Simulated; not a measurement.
Entries from a set of simulations; values are calculated unless marked as measured.

**Screened interactions in KAgF3 (Cmmm)**

It takes space group Cmmm (No. 65, orthorhombic). The conventional cell has a = 6.186 Å, b = 6.270 Å, c = 4.150 Å, α = 90.00°, β = 90.00°, γ = 90.00°. Nearest to K lie 12 F at 3.03 to 3.13 Å. Ag has 6 F at 2.08 to 2.20 Å nearest. Nearest to F lie 2 Ag at 2.20 Å and 4 K at 3.03 Å. Nearest to F lie 2 Ag at 2.08 Å and 4 K at 3.09 to 3.13 Å. Farther neighbours and most contacts between anions are not listed.

```
method              : DFT, LDA, plane waves, PAW (and 1 further level or step)
program             : unnamed code
settings of one run : cutoff 420 eV, 6×6×6 k-mesh, smearing width 0.08 eV, default PAW, coordination {"Ag": "octahedral"}, magnetic state non-magnetic by constraint
cost                : 2 runs, 11 min in all on 4 threads of Arm Neoverse V2, shared host (the runs of this entry)
notes               : This run has no spin polarisation although its electron count is odd. The cell and positions come from the Crystallography Open Database and are kept as given unless a step says otherwise. Limits: no spin-orbit coupling. The bands cross the Fermi level under this constraint, which need not be the crystal’s state: magnetic order, correlation or a lattice distortion may open a gap.
Ag d + anion p      : U 9.23 eV, U′ 8.04 eV, J 0.59 eV, bare V 19.5 eV
method              : constrained RPA on non-magnetic LDA, 4×4×4 mesh, static; search for lower states off
```

For Ag d + anion p, screening cuts the on-site interaction from 19.46 eV to 9.23 eV (47 %), while J goes only from 0.75 eV to 0.59 eV: the monopole is screened far more than the multipoles. U − 2J differs from U′ by +0.01 eV, so the Kanamori relation holds well.

[Paths, hosts, dates, memory and timing lines, banners, echoed tables and standing remarks are left out of the program output.]

[Logs are printed without paths, hosts, clocks, repeated set-up lines and the standing remarks that a program may print on its own settings, such as how far it seeks lower states.]

[Runs of the session that timed out or met a known fault of the program may be left out.]

[Hosts, paths, dates, database ids (printed as entryN), source tags and the programs' standing remarks are cut or masked in the printed files.]
